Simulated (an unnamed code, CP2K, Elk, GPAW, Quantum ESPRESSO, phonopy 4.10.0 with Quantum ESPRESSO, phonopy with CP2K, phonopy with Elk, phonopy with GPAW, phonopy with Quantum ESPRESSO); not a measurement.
# ZnSe (Stilleite): modes at Γ in several programs

Aim: the zone-centre modes of ZnSe (Stilleite) from the forces on displaced atoms, in more than one program.

Main program and level: Quantum ESPRESSO 7.5; DFT PBE, scalar-relativistic, plane waves, JTH PAW pseudopotentials (first level).

## Step 1: The starting structure

Symmetry: F-43m, No. 216, cubic system. The conventional cell has a = 5.668 Å, b = 5.668 Å, c = 5.668 Å, α = 90.00°, β = 90.00°, γ = 90.00°. Nearest to Zn lie 4 Se at 2.45 Å. Se has 4 Zn at 2.45 Å nearest. Farther neighbours and most contacts between anions are not listed.

Coordinates:

```cif
data_structure
_symmetry_space_group_name_H-M 'P 1'
_symmetry_Int_Tables_number 1
_cell_length_a 4.0076
_cell_length_b 4.0076
_cell_length_c 4.0076
_cell_angle_alpha 60.000
_cell_angle_beta 60.000
_cell_angle_gamma 60.000
_cell_volume 45.51
loop_
_atom_site_label
_atom_site_type_symbol
_atom_site_fract_x
_atom_site_fract_y
_atom_site_fract_z
_atom_site_occupancy
Zn1 Zn 0.00000 0.00000 0.00000 1
Se2 Se 0.25000 0.25000 0.25000 1
```

## Step 2: A probe with smearing

A cheap run with smearing and empty bands tells whether the crystal has a gap, which sets the smearing width and the k meshes later on.

This step: DFT PBE, scalar-relativistic, plane waves, PAW; PAW set soft_1 (unnamed code).

Contents of input.yaml:

```yaml
crystal:
  lattice:
    - [-2.8338, 0.0, 2.8338]
    - [0.0, 2.8338, 2.8338]
    - [-2.8338, 2.8338, 0.0]
  atoms:
    - { symbol: Zn, position: [0.0, 0.0, 0.0] }
    - { symbol: Se, position: [0.25, 0.25, 0.25] }
kpoints:
  mp_grid: { grid: [6, 6, 6] }
hamiltonian:
  xc: pbe
  pseudopotentials: { kind: paw, paw: { folder: soft_1 } }
scf:
  occupations: { method: gaussian, width: 0.1 }
output:
  forces: true
  stress: true
  eigenvalues: true
```

Command:

```console
$ dft run input.yaml --threads 4 --pin off --max-ram 9216MiB --backend cpu --events-out ev --progress --plain --runs-dir out
```

Numbers of over 12 decimals in the logs are rounded to 6 here.

The program printed:

```text
Engine: dft, x86_64-unknown-linux-gnu
Pseudopotentials: kind: paw
Pseudopotential: Zn, paw, valence charge 12, recommended cutoff 420 eV (normal), soft_1/Zn.paw
Pseudopotential: Se, paw, valence charge 16, recommended cutoff 420 eV (normal), soft_1/Se.paw
Functional definition: PBE
  parameter kappa = 0.804
  parameter beta = 0.066725
  exchange = pbe_x(kappa = kappa, mu = beta*pi^2/3)
  correlation = pbe_c(beta = beta)
Crystal: 2 atoms, lattice volume = 45.513 Å³
Basis set: ecut = 420 eV, 893 PW (Γ), exchange–correlation on 54×54×54 points (8 copies of the dense FFT grid, shifted against one another)
Bands: 18, of which v1, the nominal top of the filled ones, is band 14 counted from 1 (13 counted from 0)
Symmetry: 24 space group operations
Space group: F-43m (ITA 216), of the structure as read, at distance tolerance 3.6e-5 Å
k-points: 16 of 216 (time reversal used)
[...]
E_aug_tail   = -0.000658  (compensation charges beyond the density's cutoff)
  E_ewald      = -2720.942845
  E_smearing   = -0.000000  (= −TS)
  E_closure    = -0.000000  (closes the sum)
  Σ components = -8789.532606   (vs F -8789.532606, Δ=0.00e0)
--- Forces (eV/Å), atoms counted from 1 ---
  atom   1  Zn    -0.00000000    -0.00000000    -0.00000000
  atom   2  Se     0.00000000     0.00000000     0.00000000
  max |Σ_I F_I| component: 7.17e-17 eV/Å
--- Stress (GPa, compression-positive) ---
        2.127641      -0.000000       0.000000
       -0.000000       2.127641       0.000000
        0.000000       0.000000       2.127641
  P = ⅓ Tr σ = 2.1276 GPa (21.276 kbar)
--- Band table (eV; the first three rows and the last of 16) ---
  k-point 0: bands = [... 10 lower, 0.3713, 6.5448, 6.5448, 6.5448, 7.8279, 12.3510, 12.3510, 12.3510]
  k-point 1: bands = [... 10 lower, 0.3695, 4.6398, 6.2920, 6.2920, 9.0899, 12.4158, 12.7532, 12.7532]
  k-point 2: bands = [... 10 lower, 0.3777, 2.4879, 5.8639, 5.8639, 9.2213, 13.0263, 13.0263, 14.1075]
  k-point 15: bands = [... 10 lower, 0.6421, 1.8384, 3.9204, 3.9911, 11.0145, 11.3476, 14.8108, 15.1460]
[key lines of the parts left out:]
SCF converged after 8 iterations
Free energy (F): -8789.532606 eV
Fermi energy:    7.190552 eV
```

Run time: 0.4 s. Hardware: 4 threads of Intel Xeon Platinum 8559C (Emerald Rapids), shared host; peak memory 0.38 GiB.

Numbers from this step:

```
pressure          : 2.128 GPa
gap on the k-mesh : 1.283 eV
volume per atom   : 22.76 Å³
```

A gap of 1.3 eV opens on this mesh, so the crystal is taken as an insulator; the start stands at 2.1 GPa.

## Step 3: Relaxing the cell, Quantum ESPRESSO PBE

A level has its own equilibrium cell, which is sought here; levels that aren't relaxed below take the first one's cell. Plane waves with JTH PAW potentials: the basis doesn't move with the atoms and converges with the cutoff.

This step: DFT PBE, scalar-relativistic, plane waves, JTH PAW pseudopotentials (Quantum ESPRESSO 7.5).

Contents of relax.py:

```python
import os
import numpy as np
from ase.io import read, write
from ase.calculators.espresso import Espresso, EspressoProfile
from ase.constraints import FixSymmetry
from ase.optimize import BFGS
from ase.filters import FrechetCellFilter

def calculator(label):
    return Espresso(profile=EspressoProfile(command='mpirun -n 4 pw.x -nk 4', pseudo_dir=os.path.abspath('pseudo')), directory=label,
                    pseudopotentials={'Zn': 'Zn.upf', 'Se': 'Se.upf'}, kpts=(8, 8, 8),
                    input_data=dict(ecutwfc=68.0, ecutrho=340.0, occupations='smearing', smearing='gaussian', degauss=0.002, conv_thr=1e-10,
                                    mixing_beta=0.7, electron_maxstep=200, tprnfor=True, tstress=True))

atoms = read('POSCAR')
atoms.set_constraint(FixSymmetry(atoms, symprec=1e-3))
atoms.calc = calculator('relax')
opt = BFGS(FrechetCellFilter(atoms), trajectory='relax.traj')
if not opt.run(fmax=0.002, steps=80):
    raise RuntimeError('relaxation not converged')
print('cell', atoms.cell.cellpar().round(4), 'volume per atom', round(atoms.get_volume() / len(atoms), 4))
```

Contents of POSCAR:

```
Zn Se
 1.0000000000000000
    -2.8338000000000001    0.0000000000000000    2.8338000000000001
     0.0000000000000000    2.8338000000000001    2.8338000000000001
    -2.8338000000000001    2.8338000000000001    0.0000000000000000
 Zn  Se 
   1   1
Direct
 -0.0000000000000000  0.0000000000000000 -0.0000000000000000
  0.2500000000000000  0.2500000000000000  0.2500000000000000
```

Command:

```console
$ python relax.py
```

The program printed:

```text
[clock times left out]
Step          Energy          fmax
BFGS:    0    -5894.900459        0.302318
BFGS:    1    -5894.904015        0.244137
BFGS:    2    -5894.911388        0.005856
BFGS:    3    -5894.911397        0.000130
cell [ 4.0537  4.0537  4.0537 60.     60.     60.    ] volume per atom 23.5514
```

Step by step:

| step | energy less that of the first step (eV) | volume (Å³) |
| --- | --- | --- |
| 1 | 0.0000 | 45.51 |
| 2 | -0.0036 | 45.81 |
| 3 | -0.0109 | 47.07 |
| 4 | -0.0109 | 47.10 |

| conventional cell, symmetrised | before | after | change |
| --- | --- | --- | --- |
| a (Å) | 5.668 | 5.733 | +1.2 % |
| b (Å) | 5.668 | 5.733 | +1.2 % |
| c (Å) | 5.668 | 5.733 | +1.2 % |
| volume (Å³/atom) | 22.76 | 23.55 | +3.5 % |

The relaxed structure:

```
CELL_PARAMETERS angstrom
-2.86641 0.00000 2.86641
0.00000 2.86641 2.86641
-2.86641 2.86641 0.00000
ATOMIC_POSITIONS crystal
Zn 0.00000 0.00000 0.00000
Se 0.25000 0.25000 0.25000
```

Worked out from the results:

```yaml
volume_per_atom: 23.55 Å³
```

The cutoff is raised for this step, since the stress converges more slowly than the forces and a low one would shrink the cell.

## Step 4: Displaced cells, Quantum ESPRESSO PBE (own cell)

At the zone centre all cells move alike, so single atoms of the unit cell are moved, by 0.03 Å along the few directions that symmetry leaves unlike.

Contents of forces.py:

```python
import os
import numpy as np
from ase.io import read, write
from ase.calculators.espresso import Espresso, EspressoProfile
from glob import glob

def calculator(label):
    return Espresso(profile=EspressoProfile(command='mpirun -n 4 pw.x -nk 4', pseudo_dir=os.path.abspath('pseudo')), directory=label,
                    pseudopotentials={'Zn': 'Zn.upf', 'Se': 'Se.upf'}, kpts=(8, 8, 8),
                    input_data=dict(ecutwfc=50.0, ecutrho=250.0, occupations='smearing', smearing='gaussian', degauss=0.002, conv_thr=1e-10,
                                    mixing_beta=0.7, electron_maxstep=200, tprnfor=True, tstress=False))

forces = []
for name in sorted(glob('POSCAR-*')):
    atoms = read(name, format='vasp')
    atoms.calc = calculator(name.replace('POSCAR', 'disp'))
    forces.append(atoms.get_forces())
    print(name, 'energy', round(atoms.get_potential_energy(), 6), 'eV  largest force', round(float(abs(forces[-1]).max()), 5), 'eV/A', flush=True)
np.save('forces.npy', np.array(forces))
```

Contents of POSCAR:

```
Zn Se
 1.0000000000000000
    -2.8664144999999999    0.0000000000000000    2.8664144999999994
     0.0000000000000000    2.8664144999999999    2.8664144999999999
    -2.8664144999999999    2.8664144999999994    0.0000000000000000
 Zn  Se 
   1   1
Direct
 -0.0000000000000000  0.0000000000000000 -0.0000000000000000
  0.2500000000000000  0.2499999999999999  0.2500000000000000
```

Contents of displace.py:

```python
import phonopy
from phonopy.interface.calculator import read_crystal_structure, write_supercells_with_displacements

cell, info = read_crystal_structure('POSCAR', interface_mode='vasp')
ph = phonopy.Phonopy(cell, supercell_matrix=[1, 1, 1], primitive_matrix='P')
ph.generate_displacements(distance=0.03)
write_supercells_with_displacements('vasp', ph.supercell, ph.supercells_with_displacements)
ph.save('phonopy_disp.yaml')
print(len(ph.supercells_with_displacements), 'displaced supercells of', len(ph.supercell), 'atoms')
```

Command:

```console
$ python displace.py
$ python forces.py
```

The program printed:

```text
POSCAR-001 energy -5894.908288 eV  largest force 0.10536 eV/A
POSCAR-002 energy -5894.90823 eV  largest force 0.10643 eV/A
```

The largest force component is 0.11 eV/Å. The forces are taken at 50 Ry, well under the cutoff of the relaxation, so they carry a larger basis error.

## Step 5: Force constants by phonopy, Quantum ESPRESSO PBE (own cell)

Forces over shifts give the constants, symmetry fills in the rest, and the drift of the forces is removed so that the acoustic modes vanish at Γ.

Contents of phonons.py:

```python
import numpy as np
import phonopy

ph = phonopy.load('phonopy_disp.yaml', produce_fc=False, is_nac=False)
f = np.load('forces.npy')
ph.forces = f - f.mean(axis=1, keepdims=True)
ph.produce_force_constants()
ph.symmetrize_force_constants()
ph.run_qpoints([[0, 0, 0]])
print('THz', np.round(ph.qpoints.frequencies[0], 3))
ph.set_irreps([0, 0, 0], degeneracy_tolerance=0.05)
ph.show_irreps()
```

Command:

```console
$ python phonons.py
```

The program printed:

```text
THz [-0.    -0.     0.     5.841  5.841  5.841]

-------------------------------
  Irreducible representations
-------------------------------
q-point: [0. 0. 0.]
Point group: -43m
Point group at q-point: -43m

Original rotation matrices:

     1         2         3         4         5         6
 --------  --------  --------  --------  --------  --------
  1  0  0  -1 -1 -1   0  1  0   0  0  1   0  0  1   1  0  0
  0  1  0   0  0  1   1  0  0  -1 -1 -1  -1 -1 -1   0  1  0
  0  0  1   1  0  0  -1 -1 -1   0  1  0   1  0  0  -1 -1 -1

     7         8         9        10        11        12
 --------  --------  --------  --------  --------  --------
 -1 -1 -1   0  1  0   0  0  1   1  0  0  -1 -1 -1   0  1  0
  0  0  1   1  0  0   0  1  0   0  0  1   1  0  0  -1 -1 -1
  0  1  0   0  0  1  -1 -1 -1   0  1  0   0  0  1   1  0  0

    13        14        15        16        17        18
 --------  --------  --------  --------  --------  --------
  1  0  0  -1 -1 -1   0  1  0   0  0  1  -1 -1 -1   0  1  0
 -1 -1 -1   0  1  0   0  0  1   1  0  0   0  1  0   0  0  1
  0  1  0   0  0  1   1  0  0  -1 -1 -1   1  0  0  -1 -1 -1

    19        20        21        22        23        24
 --------  --------  --------  --------  --------  --------
  0  0  1   1  0  0   0  1  0   0  0  1   1  0  0  -1 -1 -1
  1  0  0  -1 -1 -1  -1 -1 -1   0  1  0   0  0  1   1  0  0
  0  1  0   0  0  1   0  0  1   1  0  0  -1 -1 -1   0  1  0

Transformation matrix:

-0.500  0.000 -0.500
 0.000  0.500  0.500
 0.500  0.500  0.000

Rotation matrices after transformation matrix:

     E        S4        C2        S4        C2        sgd
 --------  --------  --------  --------  --------  --------
  1  0  0   0  1  0  -1  0  0   0 -1  0   1  0  0   0  1  0
  0  1  0  -1  0  0   0 -1  0   1  0  0   0 -1  0   1  0  0
  0  0  1   0  0 -1   0  0  1   0  0 -1   0  0 -1   0  0  1

    C2        sgd       C3        sgd       C3        S4
 --------  --------  --------  --------  --------  --------
 -1  0  0   0 -1  0   0  0  1   0  0 -1   0  0  1   0  0 -1
  0  1  0  -1  0  0   1  0  0   0  1  0  -1  0  0   0 -1  0
  0  0 -1   0  0  1   0  1  0  -1  0  0   0 -1  0   1  0  0

    C3        sgd       C3        S4        C3        S4
 --------  --------  --------  --------  --------  --------
  0  0 -1   0  0  1   0  0 -1   0  0  1   0  1  0  -1  0  0
  1  0  0   0  1  0  -1  0  0   0 -1  0   0  0  1   0  0 -1
  0 -1  0   1  0  0   0  1  0  -1  0  0   1  0  0   0  1  0

    C3        sgd       C3        sgd       C3        S4
 --------  --------  --------  --------  --------  --------
  0 -1  0   1  0  0   0 -1  0   1  0  0   0  1  0  -1  0  0
  0  0  1   0  0 -1   0  0 -1   0  0  1   0  0 -1   0  0  1
 -1  0  0   0 -1  0   1  0  0   0  1  0  -1  0  0   0 -1  0

Character table:

  1 (  -0.000): T2
    ( 3,   0.0) ( 1, 180.0) ( 1, 180.0) ( 1, 180.0) ( 1, 180.0) ( 1,   0.0)
    ( 1, 180.0) ( 1,   0.0) ( 0,   0.0) ( 1,   0.0) ( 0,   0.0) ( 1, 180.0)
    ( 0,   0.0) ( 1,   0.0) ( 0,   0.0) ( 1, 180.0) ( 0,   0.0) ( 1, 180.0)
    ( 0,   0.0) ( 1,   0.0) ( 0,   0.0) ( 1,   0.0) ( 0,   0.0) ( 1, 180.0)

  4 (   5.841): T2
    ( 3,   0.0) ( 1, 180.0) ( 1, 180.0) ( 1, 180.0) ( 1, 180.0) ( 1,   0.0)
    ( 1, 180.0) ( 1,   0.0) ( 0,   0.0) ( 1,   0.0) ( 0,   0.0) ( 1, 180.0)
    ( 0,   0.0) ( 1,   0.0) ( 0,   0.0) ( 1, 180.0) ( 0,   0.0) ( 1, 180.0)
    ( 0,   0.0) ( 1,   0.0) ( 0,   0.0) ( 1,   0.0) ( 0,   0.0) ( 1, 180.0)
```

Worked out from the results:

| Item | Value |
| --- | --- |
| highest optical zone-centre mode (no LO-TO term) | 194.8 cm⁻¹ |
| lowest optical zone-centre mode | 194.8 cm⁻¹ |

No LO-TO term; unit eigenvectors of the mass-weighted matrix. The modes at Γ (shares of kinetic energy by element, %):

| mode | frequency (cm⁻¹) | symmetry | Zn % | Se % |
| --- | --- | --- | --- | --- |
| 1 | 0.0 | T2 | 45 | 55 |
| 2 | 0.0 | T2 | 45 | 55 |
| 3 | 0.0 | T2 | 45 | 55 |
| 4 | 194.8 | T2 | 55 | 45 |
| 5 | 194.8 | T2 | 55 | 45 |
| 6 | 194.8 | T2 | 55 | 45 |

Displacements in mode 4 (194.8 cm⁻¹), the largest set to 1:
```
Zn1  0.00  1.00 -0.03
Se2  0.00 -0.83  0.02
```

The lowest optical mode at Γ lies at 195 cm⁻¹.

## Step 6: Relaxing the cell, GPAW PBE

A level has its own equilibrium cell, which is sought here; levels that aren't relaxed below take the first one's cell. Plane waves don't move with the atoms and converge with the cutoff; the PAW setups add fixed atomic parts.

This step: DFT PBE, scalar-relativistic, plane waves, GPAW PAW setups (GPAW 26.7.0).

Contents of relax.py:

```python
import os
import numpy as np
from ase.io import read, write
from gpaw import GPAW, PW, FermiDirac
from ase.constraints import FixSymmetry
from ase.optimize import BFGS
from ase.filters import FrechetCellFilter

def calculator(label):
    return GPAW(mode=PW(650), xc='PBE', kpts={'size': (8, 8, 8), 'gamma': True}, occupations=FermiDirac(0.01),
                convergence={'forces': 1e-4, 'density': 1e-7}, maxiter=200, txt=label + '.txt')

atoms = read('POSCAR')
atoms.set_constraint(FixSymmetry(atoms, symprec=1e-3))
atoms.calc = calculator('relax')
opt = BFGS(FrechetCellFilter(atoms), trajectory='relax.traj')
if not opt.run(fmax=0.002, steps=80):
    raise RuntimeError('relaxation not converged')
print('cell', atoms.cell.cellpar().round(4), 'volume per atom', round(atoms.get_volume() / len(atoms), 4))
```

POSCAR is that of step 4.

Command:

```console
$ mpirun -n 4 gpaw python relax.py
```

The program printed:

```text
[clock times left out]
Step          Energy          fmax
BFGS:    0       -6.111774        0.003128
BFGS:    1       -6.111774        0.002568
BFGS:    2       -6.111775        0.000015
cell [ 4.0532  4.0532  4.0532 60.     60.     60.    ] volume per atom 23.5426
cell [ 4.0532  4.0532  4.0532 60.     60.     60.    ] volume per atom 23.5426
cell [ 4.0532  4.0532  4.0532 60.     60.     60.    ] volume per atom 23.5426
cell [ 4.0532  4.0532  4.0532 60.     60.     60.    ] volume per atom 23.5426
```

Little changed from the start: no atom moved by 0.005 Å and no cell edge by 0.1 %.

Worked out from the results:

```
volume per atom : 23.54 Å³
```

Its volume is that of the first level within 0.05 %. The cutoff is raised for this step, since the stress converges more slowly than the forces and a low one would shrink the cell.

## Step 7: Displaced cells, GPAW PBE (own cell)

Contents of forces.py:

```python
import os
import numpy as np
from ase.io import read, write
from gpaw import GPAW, PW, FermiDirac
from glob import glob
from ase.parallel import parprint, world

def calculator(label):
    return GPAW(mode=PW(600), xc='PBE', kpts={'size': (8, 8, 8), 'gamma': True}, occupations=FermiDirac(0.01),
                convergence={'forces': 1e-4, 'density': 1e-7}, maxiter=200, txt=label + '.txt')

forces = []
for name in sorted(glob('POSCAR-*')):
    atoms = read(name, format='vasp')
    atoms.calc = calculator(name.replace('POSCAR', 'disp'))
    forces.append(atoms.get_forces())
    parprint(name, 'energy', round(atoms.get_potential_energy(), 6), 'eV  largest force', round(float(abs(forces[-1]).max()), 5), 'eV/A', flush=True)
if world.rank == 0:
    np.save('forces.npy', np.array(forces))
```

Contents of POSCAR:

```
Zn Se
 1.0000000000000000
    -2.8660564999999996    0.0000000000000000    2.8660564999999991
     0.0000000000000000    2.8660564999999991    2.8660564999999991
    -2.8660564999999996    2.8660564999999991    0.0000000000000000
 Zn  Se 
   1   1
Direct
 -0.0000000000000000  0.0000000000000000 -0.0000000000000000
  0.2500000000000000  0.2500000000000000  0.2500000000000000
```

displace.py is that of step 4.

Command:

```console
$ python displace.py
$ mpirun -n 4 gpaw python forces.py
```

The program printed:

```text
POSCAR-001 energy -6.109174 eV  largest force 0.10822 eV/A
POSCAR-002 energy -6.109174 eV  largest force 0.10822 eV/A
```

Worked out from the results:

- net force left over, by displaced cell: 0, 0 eV/Å

The largest force component is 0.11 eV/Å.

[end of part 1 of 3]

[Host names and launcher messages were left out of these logs when they were recorded.]

[Logs are printed without paths, hosts, clocks, repeated set-up lines and the standing remarks that a program may print on its own settings, such as how far it seeks lower states.]

[Hosts, paths, dates, database ids (printed as entryN), source tags and the programs' standing remarks are cut or masked in the printed files.]
